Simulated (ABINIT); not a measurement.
# SnS2 (P-3m1): G0W0 with and without spin-orbit coupling

Is the spin-orbit change of the gap of SnS2 (P-3m1) the same in DFT and in GW?

Method: PBE and many-body steps on it, plane waves, in ABINIT 10.8.3.

### 1. Starting point

The structure is trigonal, space group P-3m1 (No. 164). Conventional cell: a = 3.646 Å, b = 3.646 Å, c = 5.893 Å, α = 90.00°, β = 90.00°, γ = 120.00°. Nearest to Sn lie 6 S at 2.58 Å. S has 3 Sn at 2.58 Å nearest. Farther neighbours and most contacts between anions are not listed.

Structure file:

```cif
data_structure
_symmetry_space_group_name_H-M 'P 1'
_symmetry_Int_Tables_number 1
_cell_length_a 3.6456
_cell_length_b 3.6456
_cell_length_c 5.8934
_cell_angle_alpha 90.000
_cell_angle_beta 90.000
_cell_angle_gamma 120.000
_cell_volume 67.83
loop_
_atom_site_label
_atom_site_type_symbol
_atom_site_fract_x
_atom_site_fract_y
_atom_site_fract_z
_atom_site_occupancy
Sn1 Sn 0.00000 0.00000 0.00000 1
S2 S 0.33333 0.66667 0.25232 1
S3 S 0.66667 0.33333 0.74768 1
```

 The runs that relaxed it are not among those shown.

### 2. Empty states on the mesh, 3×3×2 mesh, 84 bands

This step: ABINIT 10.8.3; DFT, PBE, plane waves, norm-conserving pseudopotentials.

The sums over transitions need many empty states on a uniform mesh; this step solves for them.

File run.abi:

```
acell 3*1.0 Angstrom
rprim 
  3.645599877581 0.000000028408 0.000000000000
  -1.822799963392 3.157182091815 0.000000000000
  0.000000000000 0.000000000000 5.893400000000
ntypat 2
znucl 50 16
natom 3
typat 1 2 2
xred 
  0.000000000000 0.000000000000 0.000000000000
  0.333333333333 0.666666666667 0.252321583226
  0.666666666667 0.333333333333 0.747678416774
pp_dirpath "pseudos"
pseudos "Sn.upf, S.upf"
ecut 38
ngkpt 3 3 2
nshiftk 1
shiftk 0 0 0
kptopt 1
chksymbreak 0
iscf -2
irdden 1
istwfk *1
nband 84
nbdbuf 6
tolwfr 1e-09
nstep 60
prtvol 0
indata_prefix "in"
outdata_prefix "out"
tmpdata_prefix "tmp"
```

Started as:

```bash
OMP_NUM_THREADS=1 mpirun -n 4 abinit run.abi > log
```

Numbers of over 12 decimals in the logs are rounded to 6 here.

Log:

```text
.Version 10.8.3 of ABINIT. v10.8.2 released Aug 2026.

 Symmetries : space group P-3 m 1 (#164); Bravais hP (primitive hexag.)
[... echo of the input left out ...]
== DATASET  1 ==================================================================
-   mpi_nproc: 4, omp_nthreads: 1 (-1 if OMP is not activated)

--- !DatasetInfo
iteration_state: {dtset: 1, }
dimensions: {natom: 3, nkpt: 6, mband: 84, nsppol: 1, nspinor: 1, nspden: 1, mpw: 5179, }
cutoff_energies: {ecut:  38.0, pawecutdg:  -1.0, }
[...]
1.69481    1.69780    1.70059    1.70059    1.73671    1.73671    1.75200    1.75742
   1.84026    1.84026    1.84386    1.85767    1.85767    1.94663    1.94665    1.96386
   1.96386    1.99831    2.01498    2.01614
 prteigrs : prtvol=0 or 1, do not print more k-points.

== END DATASET(S) ==============================================================
================================================================================

 -outvars: echo values of variables after computation  --------
            nband          84
             nkpt           6
          spgroup         164
 [... the other variables as echoed above ...]

 Calculation completed.
```

Run time: 21 s. Hardware: 4 MPI ranks of Arm Neoverse V2, shared host; peak memory 0.31 GiB.

This step gave:

```yaml
gap: 1.875 eV
k_of_the_valence_top: 0, 0, 0
k_of_the_conduction_bottom: 0.3333, 0, 0.5
least_direct_gap: 1.924 eV
k_points_computed: 6
lowest_point_of_the_top_converged_band_above_the_valence_top: 45.93 eV
```

On this mesh the gap is 1.875 eV.

The density comes from a self-consistent run that is not shown.

### 3. Screening, 3×3×2 mesh, 78 bands, screening to 119.7 eV

The RPA dielectric matrix is built and inverted for each q.

This step: RPA screening on PBE, plane waves, norm-conserving pseudopotentials.

run.abi: that of step 2 with these lines changed.

```diff
@@ -21,10 +21,11 @@
 chksymbreak 0
-iscf -2
-irdden 1
 istwfk *1
-nband 84
-nbdbuf 6
-tolwfr 1e-09
-nstep 60
-prtvol 0
+occopt 1
+irdwfk 1
+optdriver 3
+nband 78
+ecuteps 4.4
+inclvkb 0
+awtr 1
+symchi 1
 indata_prefix "in"
```

Log:

```text
.Version 10.8.3 of ABINIT. v10.8.2 released Aug 2026.

 Symmetries : space group P-3 m 1 (#164); Bravais hP (primitive hexag.)
[... echo of the input left out ...]
== DATASET  1 ==================================================================
-   mpi_nproc: 4, omp_nthreads: 1 (-1 if OMP is not activated)

--- !DatasetInfo
iteration_state: {dtset: 1, }
dimensions: {natom: 3, nkpt: 6, mband: 78, nsppol: 1, nspinor: 1, nspden: 1, mpw: 5179, }
cutoff_energies: {ecut:  38.0, pawecutdg:  -1.0, }
electrons: {nelect:   3.40000000E+01, charge:   0.00000000E+00, occopt:   1.00000000E+00, tsmear:   1.00000000E-02, }

 SCREENING: Calculation of the susceptibility and dielectric matrices

 Based on a program developped by R.W. Godby, V. Olevano, G. Onida, and L. Reining.
 Incorporated in ABINIT by V. Olevano, G.-M. Rignanese, and M. Torrent.
.Using double precision arithmetic ; gwpc =  8

[... cell and pseudopotentials left out ...]
--------------------------------------------------------------------------------

 ==== K-mesh for the wavefunctions ====
 Number of points in the irreducible wedge :     6
[... list of points left out ...]
 Together with 12 symmetry operations and time-reversal symmetry
 yields    18 points in the full Brillouin Zone.

 ==== Q-mesh for the screening function ====
 Number of points in the irreducible wedge :     6
[... list of points left out ...]
 Together with 12 symmetry operations and time-reversal symmetry
 yields    18 points in the full Brillouin Zone.

 setmesh: FFT mesh size selected  =    24x   24x   45
          total number of points  =        25920

 vcoul_init : cutoff-mode = AUXILIARY_FUNCTION
 q-points for optical limit:   1
     1)      0.000010    0.000020    0.000030

- screening: taking advantage of time-reversal symmetry
- Maximum band index for partially occupied states nbvw = 17
- Remaining bands to be divided among processors   nbcw = 61
- Number of bands treated by each node ~15

 Number of electrons calculated from density =   34.0000; Expected =   34.0000
 average of density, n =  0.074276
 r_s =    1.4758
 omega_plasma =   26.2893 [eV]

 calculating chi0 at frequencies [eV] :
  1    0.000000E+00    0.000000E+00
  2    0.000000E+00    2.628933E+01

--------------------------------------------------------------------------------
  q-point number  1        q = ( 0.000000, 0.000000, 0.000000) [r.l.u.]
--------------------------------------------------------------------------------
[... chi0 elements left out ...]
 For q-point:  0.000010 0.000020 0.000030
  dielectric constant =  12.6385
  dielectric constant without local fields =  14.8706

  Average fulfillment of the sum rule on Im[epsilon] for q-point    1 :     49.10  [%]
[... wings left out ...]
  q-point number  2        q = ( 0.333333, 0.000000, 0.000000) [r.l.u.]
--------------------------------------------------------------------------------
[... chi0 elements left out ...]
  Average fulfillment of the sum rule on Im[epsilon] for q-point    2 :     54.42  [%]

 [... 4 further q-points ...]
```

The job ended after 8.8 s (4 MPI ranks; peak memory 0.63 GiB; 35 s of CPU time).

Numbers from this step:

| Item | Value |
| --- | --- |
| ε∞ with local fields, on this mesh, along the program's q direction | 12.64 |
| the same without local fields | 14.87 |
| plasma frequency | 26.29 eV |
| plane waves in the screening matrix | 197 |

Local fields lower ε∞ by 15 %. On a Γ-centred mesh this coarse the value itself is usually too large, while a short band sum pulls it down.

### 4. Scalar-relativistic

The self-energy is evaluated for the states that the input lists, and the levels follow from it, in one-shot runs by the linearised quasiparticle equation.

This step: G0W0 on PBE, plane waves, norm-conserving pseudopotentials.

run.abi: that of step 3 with these lines changed.

```diff
@@ -24,8 +24,17 @@
 irdwfk 1
-optdriver 3
+optdriver 4
 nband 78
+gwcalctyp 0
+ecutsigx 38
+symsigma 1
+nkptgw 2
+kptgw 
+  0.0000000000 0.0000000000 0.0000000000
+  0.3333333333 0.0000000000 0.5000000000
+bdgw 
+  15 19
+  16 19
 ecuteps 4.4
-inclvkb 0
-awtr 1
-symchi 1
+irdscr 1
+ppmodel 1
 indata_prefix "in"
```

Log:

```text
.Version 10.8.3 of ABINIT. v10.8.2 released Aug 2026.

 Symmetries : space group P-3 m 1 (#164); Bravais hP (primitive hexag.)
[... echo of the input left out ...]
== DATASET  1 ==================================================================
-   mpi_nproc: 4, omp_nthreads: 1 (-1 if OMP is not activated)

--- !DatasetInfo
iteration_state: {dtset: 1, }
dimensions: {natom: 3, nkpt: 6, mband: 78, nsppol: 1, nspinor: 1, nspden: 1, mpw: 5179, }
cutoff_energies: {ecut:  38.0, pawecutdg:  -1.0, }
electrons: {nelect:   3.40000000E+01, charge:   0.00000000E+00, occopt:   1.00000000E+00, tsmear:   1.00000000E-02, }

 SIGMA: Calculation of the GW corrections

 Based on a program developped by R.W. Godby, V. Olevano, G. Onida, and L. Reining.
 Incorporated in ABINIT by V. Olevano, G.-M. Rignanese, and M. Torrent.
.Using double precision arithmetic ; gwpc =  8

[... cell and pseudopotentials left out ...]
--------------------------------------------------------------------------------

 ==== K-mesh for the wavefunctions ====
 Number of points in the irreducible wedge :     6
[... list of points left out ...]
 Together with 12 symmetry operations and time-reversal symmetry
 yields    18 points in the full Brillouin Zone.

 ==== Q-mesh for screening function ====
 Number of points in the irreducible wedge :     6
[... list of points left out ...]
 Together with 12 symmetry operations and time-reversal symmetry
 yields    18 points in the full Brillouin Zone.

 vcoul_init : cutoff-mode = AUXILIARY_FUNCTION
 q-points for optical limit:   1
     1)      0.000010    0.000020    0.000030
 setmesh: FFT mesh size selected  =    36x   36x   64
          total number of points  =        82944

 Number of electrons calculated from density =   34.0000; Expected =   34.0000
 average of density, n =  0.074276
 r_s =    1.4758
 omega_plasma =   26.2893 [eV]

 === KS Band Gaps ===
  >>>> For spin  1
   Minimum direct gap =   1.9244 [eV], located at k-point      :   0.0000  0.0000  0.0000
   Fundamental gap    =   1.8749 [eV], Top of valence bands at :   0.0000  0.0000  0.0000
                                       Bottom of conduction at :   0.3333  0.0000  0.5000
 SIGMA fundamental parameters:
 PLASMON POLE MODEL  1
 number of plane-waves for SigmaX                 5179
 number of plane-waves for SigmaC and W            197
 number of plane-waves for wavefunctions          5179
 number of bands                                    78
 number of independent spin polarizations            1
 number of spinorial components                      1
 number of k-points in IBZ                           6
 number of q-points in IBZ                           6
 number of symmetry operations                      12
 number of k-points in BZ                           18
 number of q-points in BZ                           18
 number of frequencies for dSigma/dE                 9
 frequency step for dSigma/dE [eV]                0.25
 number of omega for Sigma on real axis              0
 max omega for Sigma on real axis  [eV]           0.00
 zcut for avoiding poles [eV]                     0.10

 EPSILON^-1 parameters (SCR file):
 dimension of the eps^-1 matrix on file            197
 dimension of the eps^-1 matrix used               197
 number of plane-waves for wavefunctions          5179
 number of bands                                    78
 number of q-points in IBZ                           6
 number of frequencies                               2
 number of real frequencies                          1
 number of imag frequencies                          1

 matrix elements of self-energy operator (all in [eV])

 Perturbative Calculation

--- !SelfEnergy_ee
iteration_state: {dtset: 1, }
kpoint     : [   0.000,    0.000,    0.000, ]
spin       : 1
KS_gap     :    1.924
QP_gap     :    2.809
Delta_QP_KS:    0.885
data: !SigmaeeData |
     Band     E0 <VxcDFT>   SigX SigC(E0)      Z dSigC/dE  Sig(E)    E-E0       E
       15   4.423 -13.638 -16.286   2.453   0.774  -0.292 -13.789  -0.151   4.272
       16   4.423 -13.638 -16.286   2.453   0.774  -0.292 -13.789  -0.151   4.272
       17   4.746 -13.501 -16.066   2.361   0.775  -0.291 -13.659  -0.158   4.588
       18   6.671 -13.073  -8.876  -3.291   0.801  -0.248 -12.347   0.726   7.397
       19   8.466 -10.905  -6.205  -3.971   0.812  -0.231 -10.313   0.592   9.059

--- !SelfEnergy_ee
iteration_state: {dtset: 1, }
kpoint     : [   0.333,    0.000,    0.500, ]
spin       : 1
KS_gap     :    2.377
QP_gap     :    3.267
Delta_QP_KS:    0.890
data: !SigmaeeData |
     Band     E0 <VxcDFT>   SigX SigC(E0)      Z dSigC/dE  Sig(E)    E-E0       E
       16   3.696 -12.715 -15.586   2.537   0.775  -0.291 -12.973  -0.258   3.438
       17   4.244 -13.339 -16.038   2.457   0.773  -0.293 -13.526  -0.187   4.057
       18   6.621 -12.867  -8.978  -3.009   0.799  -0.252 -12.164   0.703   7.324
       19   9.731 -11.008  -6.284  -4.008   0.808  -0.238 -10.429   0.579  10.311

== END DATASET(S) ==============================================================
================================================================================

 -outvars: echo values of variables after computation  --------
           etotal      0.0000000000E+00
            nband          78
             nkpt           6
          spgroup         164
 [... the other variables as echoed above ...]

 Calculation completed.
```

Wall time 5.2 s (4 MPI ranks); peak memory 0.54 GiB; 21 s of CPU time.

This step gave:

```yaml
g0w0_gap_on_the_points_computed: 2.736 eV
starting_gap_on_the_mesh: 1.875 eV
k_of_the_valence_top: 0, 0, 0
k_of_the_conduction_bottom: 0.3333, 0, 0.5
z_at_the_valence_top: 0.775
z_at_the_conduction_bottom: 0.799
least_direct_g0w0_gap_on_the_computed_points: 2.809 eV
```

The gap on the mesh goes from 1.87 eV to 2.74 eV, a correction of +0.86 eV.

### 5. Empty states on the mesh, 3×3×2 mesh, 170 bands

This step: DFT, PBE with spin-orbit coupling, plane waves, norm-conserving pseudopotentials.

run.abi: that of step 4 with these lines changed.

```diff
@@ -16,2 +16,3 @@
 ecut 38
+nspinor 2
 ngkpt 3 3 2
@@ -21,20 +22,10 @@
 chksymbreak 0
+iscf -2
+irdden 1
 istwfk *1
-occopt 1
-irdwfk 1
-optdriver 4
-nband 78
-gwcalctyp 0
-ecutsigx 38
-symsigma 1
-nkptgw 2
-kptgw 
-  0.0000000000 0.0000000000 0.0000000000
-  0.3333333333 0.0000000000 0.5000000000
-bdgw 
-  15 19
-  16 19
-ecuteps 4.4
-irdscr 1
-ppmodel 1
+nband 170
+nbdbuf 14
+tolwfr 1e-09
+nstep 60
+prtvol 0
 indata_prefix "in"
```

Log:

```text
.Version 10.8.3 of ABINIT. v10.8.2 released Aug 2026.

 Symmetries : space group P-3 m 1 (#164); Bravais hP (primitive hexag.)
[... echo of the input left out ...]
== DATASET  1 ==================================================================
-   mpi_nproc: 4, omp_nthreads: 1 (-1 if OMP is not activated)

--- !DatasetInfo
iteration_state: {dtset: 1, }
dimensions: {natom: 3, nkpt: 6, mband: 170, nsppol: 1, nspinor: 2, nspden: 1, mpw: 5179, }
cutoff_energies: {ecut:  38.0, pawecutdg:  -1.0, }
[...]
1.85773    1.85773    1.94611    1.94611    1.94710    1.94710    1.96366    1.96366
   1.96423    1.96423    1.99731    1.99731    2.01457    2.01477    2.01638    2.01884
   2.02387    2.02472
 prteigrs : prtvol=0 or 1, do not print more k-points.

== END DATASET(S) ==============================================================
================================================================================

 -outvars: echo values of variables after computation  --------
            nband         170
             nkpt           6
          spgroup         164
 [... the other variables as echoed above ...]

 Calculation completed.
```

Elapsed: 2.3 min, on 4 MPI ranks; peak memory 0.5 GiB.

Numbers from this step:

```
gap                                                           : 1.871 eV
k of the valence top                                          : 0, 0, 0
k of the conduction bottom                                    : 0.3333, 0, 0.5
least direct gap                                              : 1.922 eV
k points computed                                             : 6
lowest point of the top converged band, above the valence top : 45.93 eV
```

On this mesh the gap is 1.871 eV.

The density comes from a self-consistent run that is not shown, made with spin-orbit coupling and fully relativistic files.

### 6. Screening, 3×3×2 mesh, 156 bands, screening to 119.7 eV

This step: RPA screening on PBE with spin-orbit coupling, plane waves, norm-conserving pseudopotentials.

run.abi: that of step 5 with these lines changed.

```diff
@@ -22,10 +22,11 @@
 chksymbreak 0
-iscf -2
-irdden 1
 istwfk *1
-nband 170
-nbdbuf 14
-tolwfr 1e-09
-nstep 60
-prtvol 0
+occopt 1
+irdwfk 1
+optdriver 3
+nband 156
+ecuteps 4.4
+inclvkb 0
+awtr 1
+symchi 1
 indata_prefix "in"
```

Log:

```text
.Version 10.8.3 of ABINIT. v10.8.2 released Aug 2026.

 Symmetries : space group P-3 m 1 (#164); Bravais hP (primitive hexag.)
[... echo of the input left out ...]
== DATASET  1 ==================================================================
-   mpi_nproc: 4, omp_nthreads: 1 (-1 if OMP is not activated)

--- !DatasetInfo
iteration_state: {dtset: 1, }
dimensions: {natom: 3, nkpt: 6, mband: 156, nsppol: 1, nspinor: 2, nspden: 1, mpw: 5179, }
cutoff_energies: {ecut:  38.0, pawecutdg:  -1.0, }
electrons: {nelect:   3.40000000E+01, charge:   0.00000000E+00, occopt:   1.00000000E+00, tsmear:   1.00000000E-02, }

 SCREENING: Calculation of the susceptibility and dielectric matrices

 Based on a program developped by R.W. Godby, V. Olevano, G. Onida, and L. Reining.
 Incorporated in ABINIT by V. Olevano, G.-M. Rignanese, and M. Torrent.
.Using double precision arithmetic ; gwpc =  8

[... cell and pseudopotentials left out ...]
--------------------------------------------------------------------------------

 ==== K-mesh for the wavefunctions ====
 Number of points in the irreducible wedge :     6
[... list of points left out ...]
 Together with 12 symmetry operations and time-reversal symmetry
 yields    18 points in the full Brillouin Zone.

 ==== Q-mesh for the screening function ====
 Number of points in the irreducible wedge :     6
[... list of points left out ...]
 Together with 12 symmetry operations and time-reversal symmetry
 yields    18 points in the full Brillouin Zone.

 setmesh: FFT mesh size selected  =    24x   24x   45
          total number of points  =        25920

 vcoul_init : cutoff-mode = AUXILIARY_FUNCTION
 q-points for optical limit:   1
     1)      0.000010    0.000020    0.000030

- screening: taking advantage of time-reversal symmetry
- Maximum band index for partially occupied states nbvw = 34
- Remaining bands to be divided among processors   nbcw = 122
- Number of bands treated by each node ~30

 Number of electrons calculated from density =   34.0000; Expected =   34.0000
 average of density, n =  0.074276
 r_s =    1.4758
 omega_plasma =   26.2893 [eV]

 calculating chi0 at frequencies [eV] :
  1    0.000000E+00    0.000000E+00
  2    0.000000E+00    2.628933E+01

--------------------------------------------------------------------------------
  q-point number  1        q = ( 0.000000, 0.000000, 0.000000) [r.l.u.]
--------------------------------------------------------------------------------
[... chi0 elements left out ...]
 For q-point:  0.000010 0.000020 0.000030
  dielectric constant =  12.6531
  dielectric constant without local fields =  14.8887

  Average fulfillment of the sum rule on Im[epsilon] for q-point    1 :     49.14  [%]
[... wings left out ...]
  q-point number  2        q = ( 0.333333, 0.000000, 0.000000) [r.l.u.]
--------------------------------------------------------------------------------
[... chi0 elements left out ...]
  Average fulfillment of the sum rule on Im[epsilon] for q-point    2 :     54.46  [%]

 [... 4 further q-points ...]
```

Run time: 72 s. Hardware: 4 MPI ranks; peak memory 1.7 GiB; 4.8 min of CPU time.

This step gave:

| Item | Value |
| --- | --- |
| ε∞ with local fields, on this mesh, along the program's q direction | 12.65 |
| the same without local fields | 14.89 |
| plasma frequency | 26.29 eV |
| plane waves in the screening matrix | 197 |

(Part 1 of 2 ends here.)

[Paths, hosts, dates, memory and timing lines, banners, echoed tables and standing remarks are left out of the program output.]

[Logs are printed without paths, hosts, clocks, repeated set-up lines and the standing remarks that a program may print on its own settings, such as how far it seeks lower states.]

[Runs of the session that timed out or met a known fault of the program may be left out.]

[Hosts, paths, dates, database ids (printed as entryN), source tags and the programs' standing remarks are cut or masked in the printed files.]

[G0W0 gaps are taken among the corrected bands and points alone; a level outside them can change the order at an edge.]

[Where the unnamed code stands beside ABINIT at settings called matched, ABINIT's density can come from a denser mesh and the files from another edition; pairs whose starting gaps differed by over 0.03 eV were left out, so agreement reads better than it is.]
